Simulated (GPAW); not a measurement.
SrTiO3 (Tausonite), treated twice.

```xyz
5
Lattice="3.9053 0.0000 0.0000 0.0000 3.9053 0.0000 0.0000 0.0000 3.9053" Properties=species:S:1:pos:R:3 pbc="T T T"
Sr    1.9526    1.9526    1.9526
Ti    0.0000    0.0000    0.0000
O     1.9526    0.0000    0.0000
O     0.0000    1.9526    0.0000
O     0.0000    0.0000    1.9526
```

The cell and positions come from the Crystallography Open Database and are kept as given unless a step says otherwise.

The first (GPAW, G0W0 on PBE, PAW, 4×4×4 mesh, 313 bands, screening to 175 eV, Godby-Needs plasmon pole) moved the gap on the mesh from 1.90 eV to 3.85 eV.

Q: What gap does the second give (GPAW, G0W0 on PBE, PAW, 4×4×4 mesh, 313 bands, screening to 175 eV, multipole)?

3.80 eV, that is −0.05 eV from the first. These two treatments agree here; that need not hold for other pole counts or grids.

These stock PAW sets were not made for GW.

In the G0W0 run levels were corrected at 2 k points alone, so a gap called «on the mesh» is the least over those, and an edge elsewhere would be missed.

Measured cost of this study's runs, whether or not they are used above (GPAW, PBE, SrTiO3, 5 atoms, k-mesh 4×4×4, cutoff 600 eV), all on 4 MPI ranks of Intel Xeon Platinum 8559C (Emerald Rapids), shared host:

| run | bands | screening cutoff | frequencies | wall time |
| --- | --- | --- | --- | --- |
| states at fixed density | 323 | – | – | 21 s |
| G0W0 | 313 | 175 eV | plasmon pole | 3.7 min |
| G0W0 | 313 | 175 eV | – | 8.1 min |

Each time is that of one step. Some steps read the files of earlier runs, which need not all be listed here.

[Paths, hosts, dates, memory and timing lines, banners, echoed tables and standing remarks are left out of the program output.]

[Logs are printed without paths, hosts, clocks, repeated set-up lines and the standing remarks that a program may print on its own settings, such as how far it seeks lower states.]

[Runs of the session that timed out or met a known fault of the program may be left out.]

[Hosts, paths, dates, database ids (printed as entryN), source tags and the programs' standing remarks are cut or masked in the printed files.]
